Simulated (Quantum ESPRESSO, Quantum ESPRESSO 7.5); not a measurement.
## Work function and surface energy of Ca(110) against thickness

Aim: how the work function and the surface energy of Ca(110) settle with the number of layers.

Method: plane-wave DFT, PBE, GBRV ultrasoft pseudopotentials, in Quantum ESPRESSO 7.5.

**Measured values to reproduce.**

“Anisotropic work function of elemental crystals” (2019, arxiv:1902.07811) quotes from earlier work for Ca (polycrystalline sample, no single face): work function, loosely compared (polycrystalline sample, no single face) 2.87 eV.

## Step 1: Starting point

The cell holds 8 atoms: 8 Ca. Its edges and angles: a = 5.580 Å, b = 3.946 Å, c = 28.810 Å, α = 90.0°, β = 90.0°, γ = 90.0°. It derives from Ca. Vacuum lies along c.

As a file:

```xyz
8
Lattice="5.5800 0.0000 0.0000 0.0000 3.9457 0.0000 0.0000 0.0000 28.8098" Properties=species:S:1:pos:R:3
Ca    2.7900    1.9728    7.5000
Ca    0.0000    0.0000    9.4728
Ca    2.7900    1.9728   11.4457
Ca    0.0000    0.0000   13.4185
Ca    2.7900    1.9728   15.3913
Ca    0.0000    0.0000   17.3641
Ca    2.7900    1.9728   19.3370
Ca    0.0000    0.0000   21.3098
```

## Step 2: The script

ASE writes the inputs, starts pw.x and reads the results. Under ESM bc1 the zero of energy of a symmetric slab is the vacuum, so the work function is minus the Fermi level.

Contents of run.py:

```python
import json
import numpy as np
from ase.build import fcc110
from ase.calculators.espresso import Espresso, EspressoProfile

profile = EspressoProfile(command='mpirun -n 4 pw.x -nk 4', pseudo_dir='../pseudo')
pseudopotentials = {'Ca': 'ca_pbe_v1.uspp.F.UPF'}
system = {'ecutwfc': 40, 'ecutrho': 200, 'occupations': 'smearing', 'smearing': 'mv', 'degauss': 0.02}


def calculator(name, kpts, **extra):
    data = dict(control=dict(tprnfor=True, verbosity='high', disk_io='none'),
                system=system | extra,
                electrons=dict(conv_thr=1e-07, mixing_beta=0.4, mixing_mode='local-TF',
                               electron_maxstep=100))
    return Espresso(profile=profile, directory=name, pseudopotentials=pseudopotentials, kpts=kpts, input_data=data)


def centre(atoms):
    z = atoms.positions[:, 2]
    atoms.positions[:, 2] -= (z.max() + z.min()) / 2  # ESM wants the slab about z = 0
    return atoms


rows = []
for n in [3, 4, 5, 6, 7, 8]:
    slab = centre(fcc110('Ca', size=(1, 1, n), a=5.58, vacuum=7.5, periodic=True))
    slab.set_initial_magnetic_moments([0.0] * n)
    slab.calc = calculator(f'n{n}', (6, 8, 1), assume_isolated='esm', esm_bc='bc1')
    energy = slab.get_potential_energy()
    work = -slab.calc.get_fermi_level()
    force = slab.get_forces()[-1, 2]
    rows.append([n, energy, work, force])
    print(f'{n} layers: E = {energy:.5f} eV, work function {work:.3f} eV, force on the top atom {force:+.3f} eV/A')

n, energy = np.array(rows)[:, :2].T
slope, offset = np.polyfit(n[1:], energy[1:], 1)
area = np.linalg.norm(np.cross(*slab.cell[:2]))
gamma = offset / (2 * area) * 16.0218
print(f'bulk energy from the slope {slope:.5f} eV an atom; unrelaxed surface energy {gamma:.3f} J/m^2')
json.dump(dict(rows=rows, slope=slope, gamma=gamma), open('result.json', 'w'))
```

Command:

```console
> OMP_NUM_THREADS=1 python run.py
```

What it wrote:

```text
3 layers: E = -3056.74334 eV, work function 2.775 eV, force on the top atom -0.206 eV/A
4 layers: E = -4076.15970 eV, work function 2.733 eV, force on the top atom -0.143 eV/A
5 layers: E = -5095.55913 eV, work function 2.800 eV, force on the top atom -0.106 eV/A
6 layers: E = -6114.95145 eV, work function 2.786 eV, force on the top atom -0.126 eV/A
7 layers: E = -7134.36866 eV, work function 2.777 eV, force on the top atom -0.132 eV/A
8 layers: E = -8153.77065 eV, work function 2.792 eV, force on the top atom -0.119 eV/A
bulk energy from the slope -1019.40314 eV an atom; unrelaxed surface energy 0.530 J/m^2
```

It took 19 min on 4 MPI ranks of Arm Neoverse V2, shared host; peak memory 1.9 GiB; 78 min of CPU time.

The input that ASE wrote for the first run, and its log:

```
&CONTROL
   verbosity        = 'high'
   tprnfor          = .true.
   disk_io          = 'none'
   pseudo_dir       = '../pseudo'
/
&SYSTEM
   ecutwfc          = 40
   ecutrho          = 200
   occupations      = 'smearing'
   degauss          = 0.02
   smearing         = 'mv'
   assume_isolated  = 'esm'
   esm_bc           = 'bc1'
   ntyp             = 1
   nat              = 3
   ibrav            = 0
/
&ELECTRONS
   electron_maxstep = 100
   conv_thr         = 1e-07
   mixing_mode      = 'local-TF'
   mixing_beta      = 0.4
/
&IONS
/
&CELL
/
&FCP
/
&RISM
/
ATOMIC_SPECIES
Ca 40.078 ca_pbe_v1.uspp.F.UPF

K_POINTS automatic
6 8 1  0 0 0

CELL_PARAMETERS angstrom
5.58000000000000 0.00000000000000 0.00000000000000
0.00000000000000 3.94565583902094 0.00000000000000
0.00000000000000 0.00000000000000 18.94565583902094

ATOMIC_POSITIONS angstrom
Ca 0.0000000000 0.0000000000 -1.9728279195  
Ca 2.7900000000 1.9728279195 0.0000000000  
Ca 0.0000000000 0.0000000000 1.9728279195
```

```text
Program PWSCF v.7.5 starts
[citation notice left out]

     Parallel version (MPI & OpenMP), running on       4 processor cores
     Number of MPI processes:                 4
     Threads/MPI process:                     1

     MPI processes distributed on     1 nodes
[... 1 line left out ...]

Warning: card &CELL ignored
Warning: card &FCP ignored
Warning: card &RISM ignored

     Current dimensions of program PWSCF are:
     Max number of different atomic species (ntypx) = 10
     Max number of k-points (npk) =  40000
     Max angular momentum in pseudopotentials (lmaxx) =  4
     Message from routine setup:
     using ibrav=0 with symmetry is DISCOURAGED, use correct ibrav instead

     K-points division:     npool     =       4
     Subspace diagonalization in iterative solution of the eigenvalue problem:
     a serial algorithm will be used

     G-vector sticks info
     --------------------
     sticks:   dense  smooth     PW     G-vecs:    dense   smooth      PW
     Sum        1255     993    291               134471    96021   15179

     Using Slab Decomposition

     bravais-lattice index     =            0
     lattice parameter (alat)  =      10.5447  a.u.
     unit-cell volume          =    2814.8784 (a.u.)^3
     number of atoms/cell      =            3
     number of atomic types    =            1
     number of electrons       =        30.00
     number of Kohn-Sham states=           19
     kinetic-energy cutoff     =      40.0000  Ry
     charge density cutoff     =     200.0000  Ry
     scf convergence threshold =      1.0E-07
     mixing beta               =       0.4000
     number of iterations used =            8  local-TF  mixing
     Exchange-correlation= SLA  PW   PBE  PBE
                           (   1   4   3   4   0   0   0)

     Effective Screening Medium Method
     =================================
     Boundary Conditions: Vacuum-Slab-Vacuum
     total charge in unit cell        =   0.0000
     grid points for fit at edges     =        4

[... 10 lines left out ...]
     PseudoPot. # 1 for Ca read from file:
     ../pseudo/ca_pbe_v1.uspp.F.UPF
     Pseudo is Ultrasoft + core correction, Zval = 10.0
     Generated by new atomic code, or converted to UPF format
     Using radial grid of  845 points,  6 beta functions with:
                l(1) =   0
                l(2) =   0
                l(3) =   1
                l(4) =   1
                l(5) =   2
                l(6) =   2
     Q(r) pseudized with  8 coefficients,  rinner =    1.500   1.500   1.500
                                                       1.500   1.500

     atomic species   valence    mass     pseudopotential
     Ca               10.00    40.07800     Ca( 1.00)

      8 Sym. Ops., with inversion, found

                                    s                        frac. trans.

      isym =  1     identity

 cryst.   s( 1) = (     1          0          0      )
[... 458 lines left out ...]

          k = 0.0000 0.0000 0.0000 ( 12059 PWs)   bands (ev):

   -45.6371 -45.6352 -45.0021 -26.6470 -26.6173 -26.6034 -26.5981 -26.5368
   -26.5339 -26.0213 -25.9638 -25.9162  -6.2064  -4.6689  -3.0866  -2.8004
    -2.0582  -1.8479  -1.8339

     occupation numbers
     1.0000   1.0000   1.0000   1.0000   1.0000   1.0000   1.0000   1.0000
     1.0000   1.0000   1.0000   1.0000   1.0000   1.0000   1.0615   0.4667
     0.0000   0.0000   0.0000

[... 152 lines left out ...]

     the Fermi energy is    -2.7749 ev

!    total energy              =    -224.66651164 Ry
     estimated scf accuracy    <          8.4E-09 Ry
     smearing contrib. (-TS)   =      -0.00326364 Ry
     internal energy E=F+TS    =    -224.66324800 Ry

     The total energy is F=E-TS. E is the sum of the following terms:
     one-electron contribution =     395.25445877 Ry
     hartree contribution      =    -205.83091398 Ry
     xc contribution           =     -35.13774255 Ry
     ewald contribution        =    -378.94905025 Ry

     convergence has been achieved in  20 iterations

     negative rho (up, down):  2.335E-06 0.000E+00

     Forces acting on atoms (cartesian axes, Ry/au):

     atom    1 type  1   force =     0.00000000    0.00000000    0.00800706
     atom    2 type  1   force =     0.00000000    0.00000000    0.00000000
     atom    3 type  1   force =     0.00000000    0.00000000   -0.00800706
     The non-local contrib.  to forces
     atom    1 type  1   force =     0.00000000    0.00000000   -0.02932292
     atom    2 type  1   force =     0.00000000    0.00000000    0.00000000
     atom    3 type  1   force =     0.00000000    0.00000000    0.02932292
     The ionic contribution  to forces
     atom    1 type  1   force =     0.00000000   -0.00000000  -29.05165082
     atom    2 type  1   force =    -0.00000000    0.00000000   -0.00000000
     atom    3 type  1   force =     0.00000000   -0.00000000   29.05165082
     The local contribution  to forces
     atom    1 type  1   force =     0.00000000    0.00000000   29.09165258
     atom    2 type  1   force =     0.00000000    0.00000000   -0.00000510
     atom    3 type  1   force =    -0.00000000   -0.00000000  -29.09166278
     The core correction contribution to forces
     atom    1 type  1   force =    -0.00000000    0.00000000   -0.00269994
     atom    2 type  1   force =     0.00000000   -0.00000000    0.00000000
     atom    3 type  1   force =     0.00000000   -0.00000000    0.00269994
     The Hubbard contrib.    to forces
     atom    1 type  1   force =     0.00000000    0.00000000    0.00000000
     atom    2 type  1   force =     0.00000000    0.00000000    0.00000000
     atom    3 type  1   force =     0.00000000    0.00000000    0.00000000
     The SCF correction term to forces
     atom    1 type  1   force =    -0.00000000    0.00000000    0.00002307
     atom    2 type  1   force =     0.00000000   -0.00000000   -0.00000000
     atom    3 type  1   force =     0.00000000    0.00000000   -0.00002307

     Total force =     0.011324     Total SCF correction =     0.000033
     Message from routine punch:
     Nothing written, as per user request (disk_io='none')

[... 1 line left out ...]

[... 1 line left out ...]

[... 1 line left out ...]

[... 3 lines left out ...]

[... 1 line left out ...]

[... 2 lines left out ...]

[... 1 line left out ...]

[... 1 line left out ...]

=------------------------------------------------------------------------------=
   JOB DONE.
=------------------------------------------------------------------------------=
```

Numbers from this step:

```
surface energy                     : 0.5301 J/m²
work function of the thickest slab : 2.792 eV
```

The work function by layers:

```
layers  work function (eV)
  3.00                2.77
  4.00                2.73
  5.00                 2.8
  6.00                2.79
  7.00                2.78
  8.00                2.79
```

Force on the top atom along the normal against layers:

```
layers  force on the top atom along the normal (eV/Å)
  3.00                                         -0.206
  4.00                                         -0.143
  5.00                                         -0.106
  6.00                                         -0.126
  7.00                                         -0.132
  8.00                                         -0.119
```

Table of energy less the bulk line's slope by layers:

```
layers  energy less the bulk line's slope (meV)
  3.00                                     1466
  4.00                                     1453
  5.00                                     1457
  6.00                                     1467
  7.00                                     1453
  8.00                                     1454
```

## Step 3: Running the series: PBE, SSSP efficiency

Level of this step: plane-wave DFT, PBE, SSSP efficiency pseudopotentials (Quantum ESPRESSO 7.5).

run.py, as its differences from the input of step 2:

```diff
@@ -6,4 +6,4 @@
 profile = EspressoProfile(command='mpirun -n 4 pw.x -nk 4', pseudo_dir='../pseudo')
-pseudopotentials = {'Ca': 'ca_pbe_v1.uspp.F.UPF'}
-system = {'ecutwfc': 40, 'ecutrho': 200, 'occupations': 'smearing', 'smearing': 'mv', 'degauss': 0.02}
+pseudopotentials = {'Ca': 'Ca_pbe_v1.uspp.F.UPF'}
+system = {'ecutwfc': 45, 'ecutrho': 360, 'occupations': 'smearing', 'smearing': 'mv', 'degauss': 0.02}
```

Command:

```console
> OMP_NUM_THREADS=1 python run.py
```

What it wrote:

```text
3 layers: E = -3056.74511 eV, work function 2.774 eV, force on the top atom -0.208 eV/A
4 layers: E = -4076.16207 eV, work function 2.734 eV, force on the top atom -0.144 eV/A
5 layers: E = -5095.56214 eV, work function 2.800 eV, force on the top atom -0.114 eV/A
6 layers: E = -6114.95497 eV, work function 2.786 eV, force on the top atom -0.124 eV/A
7 layers: E = -7134.37280 eV, work function 2.778 eV, force on the top atom -0.135 eV/A
8 layers: E = -8153.77538 eV, work function 2.791 eV, force on the top atom -0.120 eV/A
bulk energy from the slope -1019.40373 eV an atom; unrelaxed surface energy 0.530 J/m^2
```

Wall time 25 min (4 MPI ranks); peak memory 3 GiB; 1.7 h of CPU time.

Numbers from this step:

* work function of the thickest slab: 2.791 eV

Table of work function by layers:

```
layers  work function (eV)
  3.00                2.77
  4.00                2.73
  5.00                 2.8
  6.00                2.79
  7.00                2.78
  8.00                2.79
```

The force on the top atom along the normal by layers:

```
layers  force on the top atom along the normal (eV/Å)
  3.00                                         -0.208
  4.00                                         -0.144
  5.00                                         -0.114
  6.00                                         -0.124
  7.00                                         -0.135
  8.00                                         -0.120
```

Table of energy less the bulk line's slope by layers:

```
layers  energy less the bulk line's slope (meV)
  3.00                                     1466
  4.00                                     1453
  5.00                                     1457
  6.00                                     1467
  7.00                                     1453
  8.00                                     1454
```

## Step 4: The script, with ecutrho = 20

Another try, with an input changed as a hurried user might.

Level of this step: plane-wave DFT, PBE, GBRV ultrasoft pseudopotentials (Quantum ESPRESSO 7.5).

run.py, as its differences from the input of step 2:

```diff
@@ -7,3 +7,3 @@
 pseudopotentials = {'Ca': 'ca_pbe_v1.uspp.F.UPF'}
-system = {'ecutwfc': 40, 'ecutrho': 200, 'occupations': 'smearing', 'smearing': 'mv', 'degauss': 0.02}
+system = {'ecutwfc': 40, 'ecutrho': 20, 'occupations': 'smearing', 'smearing': 'mv', 'degauss': 0.02}
 
@@ -14,3 +14,3 @@
                 electrons=dict(conv_thr=1e-07, mixing_beta=0.4, mixing_mode='local-TF',
-                               electron_maxstep=100))
+                               electron_maxstep=60))
     return Espresso(profile=profile, directory=name, pseudopotentials=pseudopotentials, kpts=kpts, input_data=data)
@@ -25,3 +25,3 @@
 rows = []
-for n in [3, 4, 5, 6, 7, 8]:
+for n in [3, 4, 5]:
     slab = centre(fcc110('Ca', size=(1, 1, n), a=5.58, vacuum=7.5, periodic=True))
```

Command:

```console
> OMP_NUM_THREADS=1 python run.py
```

What it wrote:

```text
subprocess.CalledProcessError: the calculator's command failed
```

Run time: 2 s. Hardware: 4 MPI ranks; peak memory 0.33 GiB.

The input that ASE wrote for the run that failed, and its log:

```
&CONTROL
   verbosity        = 'high'
   tprnfor          = .true.
   disk_io          = 'none'
   pseudo_dir       = '../pseudo'
/
&SYSTEM
   ecutwfc          = 40
   ecutrho          = 20
   occupations      = 'smearing'
   degauss          = 0.02
   smearing         = 'mv'
   assume_isolated  = 'esm'
   esm_bc           = 'bc1'
   ntyp             = 1
   nat              = 3
   ibrav            = 0
/
&ELECTRONS
   electron_maxstep = 60
   conv_thr         = 1e-07
   mixing_mode      = 'local-TF'
   mixing_beta      = 0.4
/
&IONS
/
&CELL
/
&FCP
/
&RISM
/
ATOMIC_SPECIES
Ca 40.078 ca_pbe_v1.uspp.F.UPF

K_POINTS automatic
6 8 1  0 0 0

CELL_PARAMETERS angstrom
5.58000000000000 0.00000000000000 0.00000000000000
0.00000000000000 3.94565583902094 0.00000000000000
0.00000000000000 0.00000000000000 18.94565583902094

ATOMIC_POSITIONS angstrom
Ca 0.0000000000 0.0000000000 -1.9728279195  
Ca 2.7900000000 1.9728279195 0.0000000000  
Ca 0.0000000000 0.0000000000 1.9728279195
```

```text
Program PWSCF v.7.5 starts
[citation notice left out]

     Parallel version (MPI & OpenMP), running on       4 processor cores
     Number of MPI processes:                 4
     Threads/MPI process:                     1

     MPI processes distributed on     1 nodes
[... 1 line left out ...]

Warning: card &CELL ignored
Warning: card &FCP ignored
Warning: card &RISM ignored

     Current dimensions of program PWSCF are:
     Max number of different atomic species (ntypx) = 10
     Max number of k-points (npk) =  40000
     Max angular momentum in pseudopotentials (lmaxx) =  4

 %%%%%%%%%%%%%%%%%%%%%%%%%%%%%%%%%%%%%%%%%%%%%%%%%%%%%%%%%%%%%%%%%%%%%%%%%%%%%%
     Error in routine set_cutoff (1):
     ecutrho <= ecutwfc?!?
 %%%%%%%%%%%%%%%%%%%%%%%%%%%%%%%%%%%%%%%%%%%%%%%%%%%%%%%%%%%%%%%%%%%%%%%%%%%%%%

     stopping ...
```

The program refused the input before any cycle.

The fault put into the input: a density cutoff under four times the waves' (ecutrho = 20).

ecutrho can't lie under ecutwfc; four times for norm-conserving files and more for ultrasoft ones is the rule.

## Step 5: By hand

γ = (E_N − N e_bulk)/(2A). The excess of the thickest slab is 1.454 eV and A = 22.017 Å²: 1.454/(2 × 22.017) × 16.02 = 0.53 J/m² (1 eV/Å² = 16.02 J/m²); the fit's intercept gives 0.53.

## Step 6: Results

```yaml
work_function_of_the_thickest_slab_pbe_gbrv_ultrasoft: 2.79 eV
unrelaxed_surface_energy_pbe_gbrv_ultrasoft: 0.53 J/m²
work_function_of_the_thickest_slab_pbe_sssp_efficiency: 2.79 eV
unrelaxed_surface_energy_pbe_sssp_efficiency: 0.53 J/m²
```

**Reading.** The thickest slab gives a work function of 2.79 eV and the series an unrelaxed surface energy of 0.53 J/m² (PBE, GBRV ultrasoft). The work function swings by 0.07 eV over 3 to 8 layers and by 0.02 eV over the last step; confined states crossing the Fermi level and the finite mesh both contribute. From 3 layers on it stays within 0.1 eV. The force on the top atom of the thickest slab points inwards (0.12 eV/Å). The slabs are cut from the bulk at the tabulated lattice constant and not relaxed; the surface energy comes from a straight line through the energies of all but the thinnest slab.

Computed beside measured:

| quantity | measured | PBE, GBRV | PBE, SSSP efficiency |
| --- | --- | --- | --- |
| work function, loosely compared (polycrystalline sample, no single face) (eV) | 2.87 | 2.79 (-0.08 eV) | 2.79 (-0.08 eV) |

Measured values from arxiv:1902.07811 (2019).

**Verdict.** A polycrystal averages over faces, so this is a loose comparison.

[Logs are printed without paths, hosts, clocks, repeated set-up lines and the standing remarks that a program may print on its own settings, such as how far it seeks lower states.]

[Hosts, paths, dates, database ids (printed as entryN), source tags and the programs' standing remarks are cut or masked in the printed files.]

[Maps of the electrostatic potential energy from the unnamed code leave out the sawtooth potential of an applied field or a dipole correction, so their vacuum need not be flat; planar profiles and work functions include it.]
